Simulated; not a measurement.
# ZrVF6: unfolded bands, part 2 of 2

How much of the parent's band structure survives the superstructure in ZrVF6?

DFT, LDA+U, plane-wave PAW, default files, scalar-relativistic.

So far: The structure; Unfolding onto the small cell.

## (2) Unfolding onto the small cell (continued)

The DOS has structure finer than the step of the table below, so its rows give means over 1 eV, whole bins alone (the curve runs from -28.6 to 6.43 eV). Peaks (eV: height): total -23.7: 41.2, -22.7: 40.6, -4.9: 26.0, 3.1: 27.4; F 2p -7.4: 10.1, -5.8: 15.9, -4.9: 25.6, -4.6: 13.2; V 3d -0.1: 12.8, 4.1: 3.33, 5.3: 19.0; Zr 4d -23.7: 2.62, 3.1: 21.6; Zr 5p* -5.8: 0.414, 3.0: 0.391, 5.8: 0.431, 6.1: 0.664.

* holds the states left over by the projection beside any projected weight of its own, shared among the starred shells. Table of DOS by E, zero at the valence-band maximum; means over each step; 7 of 10 lines; values in states/eV/cell:

| E (eV) | total | F 2p | V 3d | Zr 4d | Zr 5p* | V 4s | V 4p* |
| --- | --- | --- | --- | --- | --- | --- | --- |
| -28 | 0.912 | 0.0254 | 8.1e-4 | 3.7e-5 | 0 | 0.00241 | 2.6e-4 |
| -27 | 0 | 0 | 0 | 0 | 0 | 0 | 0 |
| -26 | 0 | 0 | 0 | 0 | 0 | 0 | 0 |
| -25 | 0 | 0 | 0 | 0 | 0 | 0 | 0 |
| -24 | 6.00 | 0.00395 | 0.0396 | 0.385 | 0 | 0.0714 | 0.0162 |
| -23 | 6.00 | 0.0152 | 0.0452 | 0.00157 | 0 | 0.0648 | 0.0153 |
| -22 | 0 | 0 | 0 | 0 | 0 | 0 | 0 |
| -21 | 0 | 0 | 0 | 0 | 0 | 0 | 0 |
| -20 | 0 | 0 | 0 | 0 | 0 | 0 | 0 |
| -19 | 0 | 0 | 0 | 0 | 0 | 0 | 0 |
| -18 | 0 | 0 | 0 | 0 | 0 | 0 | 0 |
| -17 | 0 | 0 | 0 | 0 | 0 | 0 | 0 |
| -16 | 0 | 0 | 0 | 0 | 0 | 0 | 0 |
| -15 | 0 | 0 | 0 | 0 | 0 | 0 | 0 |
| -14 | 0 | 0 | 0 | 0 | 0 | 0 | 0 |
| -13 | 0 | 0 | 0 | 0 | 0 | 0 | 0 |
| -12 | 0 | 0 | 0 | 0 | 0 | 0 | 0 |
| -11 | 0 | 0 | 0 | 0 | 0 | 0 | 0 |
| -10 | 0 | 0 | 0 | 0 | 0 | 0 | 0 |
| -9 | 0 | 0 | 0 | 0 | 0 | 0 | 0 |
| -8 | 1.62 | 1.30 | 0.0230 | 0.187 | 0.00558 | 0.0823 | 0.00571 |
| -7 | 5.46 | 4.55 | 0.175 | 0.512 | 0.0191 | 0.0322 | 0.0307 |
| -6 | 12.2 | 10.8 | 0.365 | 0.775 | 0.178 | 0.0351 | 0.0498 |
| -5 | 14.1 | 13.8 | 0.161 | 0.0812 | 0.0521 | 0.00705 | 0.0382 |
| -4 | 2.57 | 2.56 | 0.00177 | 7.2e-4 | 0.00334 | 2.4e-6 | 0.00277 |
| -3 | 0 | 0 | 0 | 0 | 0 | 0 | 0 |
| -2 | 0 | 0 | 0 | 0 | 0 | 0 | 0 |
| -1 | 0 | 0 | 0 | 0 | 0 | 0 | 0 |
| 0 | 3.00 | 0.267 | 2.65 | 0.0714 | 0.00505 | 5.7e-4 | 0.00496 |
| 1 | 0 | 0 | 0 | 0 | 0 | 0 | 0 |
| 2 | 0 | 0 | 0 | 0 | 0 | 0 | 0 |
| 3 | 6.03 | 0.968 | 0.128 | 4.69 | 0.0989 | 0.00983 | 0.0989 |
| 4 | 2.44 | 0.118 | 1.61 | 0.115 | 0.0400 | 0.150 | 0.0382 |
| 5 | 4.81 | 0.176 | 3.20 | 0.319 | 0.138 | 0.336 | 0.138 |

Simulated valence spectra by photon energy, shown to 13 eV, since a deeper line would dwarf them at some energies; the 100 % can be that line's tail at the edge; this run's widths, added to any smearing of the DOS itself: Gaussian 0.45 eV, Lorentzian 0.05 eV plus 0.08 an eV of depth. The intensity by binding energy, zero at the valence-band maximum; values in % of the maximum within 13 eV:

| binding energy (eV) | 21.2 eV | 150 eV | 1486.7 eV | 2984.3 eV | 5414.7 eV |
| --- | --- | --- | --- | --- | --- |
| -1.0 | 0.698 | 0.796 | 2.17 | 3.57 | 5.47 |
| -0.5 | 1.81 | 2.41 | 3.74 | 4.78 | 6.43 |
| 0.0 | 26.9 | 39.5 | 39.2 | 30.4 | 24.4 |
| 0.5 | 10.6 | 14.2 | 16.7 | 15.0 | 14.2 |
| 1.0 | 1.51 | 1.66 | 3.34 | 4.88 | 7.01 |
| 1.5 | 1.56 | 1.61 | 3.34 | 5.02 | 7.31 |
| 2.0 | 1.99 | 1.99 | 3.80 | 5.54 | 7.92 |
| 2.5 | 2.76 | 2.74 | 4.62 | 6.38 | 8.80 |
| 3.0 | 4.24 | 4.19 | 6.12 | 7.81 | 10.2 |
| 3.5 | 7.90 | 7.82 | 9.62 | 11.0 | 13.1 |
| 4.0 | 24.2 | 24.2 | 24.5 | 23.7 | 23.8 |
| 4.5 | 74.5 | 75.1 | 70.4 | 62.7 | 56.7 |
| 5.0 | 99.1 | 98.9 | 95.4 | 86.1 | 79.1 |
| 5.5 | 87.0 | 83.9 | 89.3 | 84.5 | 81.3 |
| 6.0 | 89.1 | 78.6 | 99.7 | 99.4 | 98.9 |
| 6.5 | 64.6 | 53.0 | 78.7 | 83.5 | 89.1 |
| 7.0 | 44.8 | 37.3 | 59.3 | 68.5 | 82.9 |
| 7.5 | 37.6 | 29.8 | 53.5 | 64.1 | 78.5 |
| 8.0 | 18.4 | 14.6 | 28.0 | 35.4 | 45.9 |
| 8.5 | 7.30 | 6.07 | 12.9 | 17.8 | 24.5 |
| 9.0 | 3.87 | 3.39 | 8.53 | 12.9 | 18.8 |
| 9.5 | 2.50 | 2.30 | 7.00 | 11.4 | 17.2 |
| 10.0 | 1.78 | 1.73 | 6.36 | 10.9 | 17.0 |
| 10.5 | 1.35 | 1.38 | 6.13 | 11.0 | 17.4 |
| 11.0 | 1.06 | 1.16 | 6.12 | 11.3 | 18.1 |
| 11.5 | - | 1.01 | 6.26 | 11.8 | 19.1 |
| 12.0 | - | 0.910 | 6.51 | 12.5 | 20.3 |
| 12.5 | - | 0.842 | 6.87 | 13.3 | 21.8 |

Maxima picked by a test of local sharpness, so broad peaks and shoulders can be missing; peaks within 0.45 eV of a curve's cut are left out. Valence peaks, by row:

| photon energy (eV) | binding energy (eV) | height (% of the maximum within 13 eV) | main shell | its share (%) |
| --- | --- | --- | --- | --- |
| 21.2 | 5.895 | 90.4 | F 2p | 84.16 |
| 21.2 | 4.945 | 100 | F 2p | 96.29 |
| 21.2 | 0.1446 | 31.83 | V 3d | 78.68 |
| 150 | 23.19 | 29.39 | F 2s | 96.48 |
| 150 | 4.945 | 100 | F 2p | 98.21 |
| 150 | 0.09456 | 45.98 | V 3d | 90.1 |
| 1487 | 23.09 | 458.5 | F 2s | 85.35 |
| 1487 | 5.995 | 100 | F 2p | 64.53 |
| 1487 | 4.945 | 95.76 | F 2p | 88.3 |
| 1487 | 0.1446 | 46.54 | V 3d | 78.29 |
| 2984 | 23.04 | 887.5 | F 2s | 82.06 |
| 2984 | 7.245 | 68.74 | F 2p | 32.66 |
| 2984 | 6.045 | 100 | F 2p | 51.55 |
| 2984 | 4.995 | 86.34 | F 2p | 79.49 |
| 2984 | 0.1446 | 36.14 | V 3d | 66.97 |
| 5415 | 23.04 | 1457 | F 2s | 80.7 |
| 5415 | 7.245 | 83.69 | F 2s | 26.3 |
| 5415 | 6.095 | 100 | F 2p | 39.52 |
| 5415 | 5.045 | 79.41 | F 2p | 67.2 |
| 5415 | 0.1446 | 28.72 | V 3d | 53.45 |

The intensity has structure finer than the step of the table below, so its rows give means over 1 eV, whole bins alone (the curve runs from -28.6 to 1.43 eV). Peaks (eV: height): Zr L-beta2 -23.7: 20.1, -6.5: 99.9; V L-alpha -0.2: 98.7; F K -5.0: 99.9.

Shapes are the site's partial DOS without matrix elements, which overweights lines from ligand s bands. The intensity by emission energy less the core level's binding energy, zero at the valence-band maximum; means over each step; values in % of the unpolarised maximum:

| emission energy less the core level's binding energy (eV) | Zr L-beta2 | V L-alpha | F K |
| --- | --- | --- | --- |
| -28 | 3.07 | 0.0823 | 0.357 |
| -27 | 4.79 | 0.0922 | 0.229 |
| -26 | 7.84 | 0.134 | 0.158 |
| -25 | 13.4 | 0.263 | 0.139 |
| -24 | 19.2 | 0.539 | 0.147 |
| -23 | 17.3 | 0.681 | 0.167 |
| -22 | 11.0 | 0.446 | 0.163 |
| -21 | 6.66 | 0.205 | 0.158 |
| -20 | 4.47 | 0.114 | 0.168 |
| -19 | 3.38 | 0.0797 | 0.189 |
| -18 | 2.85 | 0.0654 | 0.217 |
| -17 | 2.64 | 0.0603 | 0.256 |
| -16 | 2.66 | 0.0607 | 0.307 |
| -15 | 2.88 | 0.0655 | 0.378 |
| -14 | 3.36 | 0.0750 | 0.478 |
| -13 | 4.19 | 0.0908 | 0.627 |
| -12 | 5.62 | 0.117 | 0.864 |
| -11 | 8.27 | 0.163 | 1.28 |
| -10 | 13.7 | 0.256 | 2.12 |
| -9 | 27.1 | 0.517 | 4.60 |
| -8 | 57.7 | 1.85 | 17.3 |
| -7 | 90.8 | 4.85 | 40.7 |
| -6 | 90.4 | 8.43 | 75.9 |
| -5 | 50.6 | 5.35 | 93.2 |
| -4 | 23.4 | 1.34 | 36.0 |
| -3 | 12.5 | 0.794 | 6.46 |
| -2 | 8.69 | 1.32 | 2.76 |
| -1 | 9.30 | 12.1 | 1.83 |
| 0 | 10.0 | 65.3 | 2.89 |

Sums over each group's atoms; left-over states aren't shared out by site. Site centres, by row:

| group | element | shell | occupied states | centre of occupied part (eV) | centre up to the window's top (eV) |
| --- | --- | --- | --- | --- | --- |
| Zr1 | Zr | 5s | 0.3362 | -17.99 | -1.718 |
| Zr1 | Zr | 4p | 5.819 | -27.78 | -27.78 |
| Zr1 | Zr | 4d | 2.015 | -9.661 | -0.02879 |
| V2 | V | 4s | 0.3092 | -15.35 | -1.029 |
| V2 | V | 3d | 3.467 | -1.985 | 2.476 |
| F3 | F | 2s | 11.17 | -23.47 | -22.32 |
| F3 | F | 2p | 33.43 | -5.721 | -5.334 |

Shapes are the site's partial DOS without matrix elements, which overweights lines from ligand s bands. Emission peaks, by row:

| line | energy (eV) | height (%) |
| --- | --- | --- |
| Zr L-beta2 | -23.69 | 20.1 |
| Zr L-beta2 | -6.445 | 100 |
| Zr L-beta2 | -0.2946 | 11.23 |
| V L-alpha | -5.795 | 9.348 |
| V L-alpha | -0.1446 | 100 |
| F K | -4.945 | 100 |

Recipe: projected DOS times atomic cross section and asymmetry factor (linear light, 0° from the polarisation), occupied states only, Fermi edge at 300 K, a Lorentzian width of 0.05 eV growing by 0.08 eV per eV of binding energy, and a resolution of 0.45 eV. Curves are cut 10 eV under the photon energy, above any shell that the free atom's threshold puts out of reach, or at the lower edge of the window: 11.2 eV at 21.2 eV, 28.6 eV at 150 eV, 28.6 eV at 1486.7 eV, 28.6 eV at 2984.3 eV and 28.6 eV at 5414.7 eV. A star in tables and legends marks shells that hold the states left over by the projection (0.3 % of the filled ones), a stand-in for orbitals that the files don't project on. Matrix elements of the solid and inelastic losses aren't modelled, nor non-dipole terms, which matter above 3 keV.

How the area divides among the shells (%):

| shell | 21.2 eV | 150 eV | 1486.7 eV | 2984.3 eV | 5414.7 eV |
| --- | --- | --- | --- | --- | --- |
| Zr 4p | 0.0 | 1.4 | 27.5 | 34.9 | 37.9 |
| Zr 4d | 11.9 | 0.7 | 3.3 | 2.0 | 1.1 |
| V 3d | 6.2 | 8.0 | 1.2 | 0.4 | 0.2 |
| F 2s | 0.0 | 25.7 | 58.3 | 57.7 | 57.4 |
| F 2p | 81.8 | 64.1 | 9.0 | 3.9 | 1.9 |

States with weight above 0.08 nearest the zero at Γ of the zone, within the window kept, -8.0 to 7.5 eV (levels that the program groups as degenerate share a row):

| E (eV) | weight, total | spin |
| --- | --- | --- |
| -4.88 | 2.96 | up |
| -4.86 | 2.98 | up |
| -4.86 | 2.96 | down |
| -4.84 | 2.98 | down |
| -0.41 | 2.15 | up |
| 2.77 | 2.19 | down |
| 3.20 | 0.99 | up |
| 3.21 | 0.88 | up |
| 3.33 | 0.99 | down |
| 3.65 | 1.57 | up |

States with weight above 0.08 nearest the zero at R of the zone, within the window kept, -8.0 to 7.5 eV (levels that the program groups as degenerate share a row):

| E (eV) | weight, total | spin |
| --- | --- | --- |
| -6.74 | 2.96 | up |
| -6.53 | 2.93 | down |
| -4.28 | 2.98 | up |
| -4.26 | 2.98 | down |
| -0.41 | 0.85 | up |
| 2.77 | 0.81 | down |
| 3.21 | 2.12 | up |
| 3.65 | 0.42 | up |
| 5.02 | 0.27 | down |
| 5.56 | 2.20 | down |

At this level the gap is 2.77 eV on the path.

## (3) Summary of results

* least gap of the main run, on its meshes and path: 2.77 eV
* valence top among the solved points: 0.00 eV, weight 0.50 at (0.00, 0.00, 0.50) of the small cell's zone
* conduction bottom among the solved points: 2.77 eV, weight 0.73 at (0.00, 0.00, 0.00) of the small cell's zone
* weight of the stored levels near the edges (6 eV each way at most) held by levels of under half a state: 10 %, in 8.0 levels a point
* strongest listed peak within 13 eV of the zero, at 1486.7 eV: 6.0 eV binding, mostly F 2p
* strongest listed peak within 13 eV of the zero, at 21.2 eV: 4.9 eV binding, mostly F 2p
* Zr 4d centre of the filled part: -9.66 eV (2.0 states an atom)

In words: In ZrVF6, 68 % of the unfolded weight of the stored levels near the edges (6 eV each way at most) lies in levels of weight 0.8 or more, which follow one band of the small cell, and 10 % in levels under 0.5 (counting the strongest levels, 40 or so a point); close or degenerate levels can share a band's weight without a visible splitting, and the cell has a gap of 2.77 eV. At 21.2 eV the valence spectrum has its highest listed peaks within 10.8 eV at 0.1 eV (V 3d), 4.9 eV (F 2p) and 5.9 eV (F 2p). At 1486.7 eV the valence spectrum has its highest listed peaks within 13 eV at 0.1 eV (V 3d), 4.9 eV (F 2p) and 6.0 eV (F 2p), and the deeper F 2s line at 23.1 eV is higher still. The shell named is the one with most of the intensity, cross sections included, not always the one with most states there. The state is magnetic, reached from one typed start; no other magnetic start was tried. The metal moments are parallel here, while many such compounds order antiferromagnetically, which changes gaps and band edges. Semilocal Kohn–Sham gaps are too small. The small cell is a construct: the lattice that results if the sites told apart by the superstructure are taken as alike. No such crystal need exist. Point labels of the unfolded spectra are those of the small cell's ideal zone; band tables of other cells use their own zones, and a strained cell shifts the points a little. In an ordered cell, fractional weights come from the new period, which folds the small cell's bands onto each other and mixes them.

The run (SCF, states at listed k-points, bands and DOS, LDA+U, spin-polarised, ZrVF6, 8 atoms, k-mesh 6×6×6, cutoff 420 eV, dense mesh 8×8×8) took 12 s on 4 threads of Intel Xeon Platinum 8559C (Emerald Rapids), shared host.

[Hosts, paths, dates, database ids (printed as entryN), source tags and the programs' standing remarks are cut or masked in the printed files.]

[Maps of the electrostatic potential energy from the program leave out the sawtooth potential of an applied field or a dipole correction, so their vacuum need not be flat; work functions include it.]
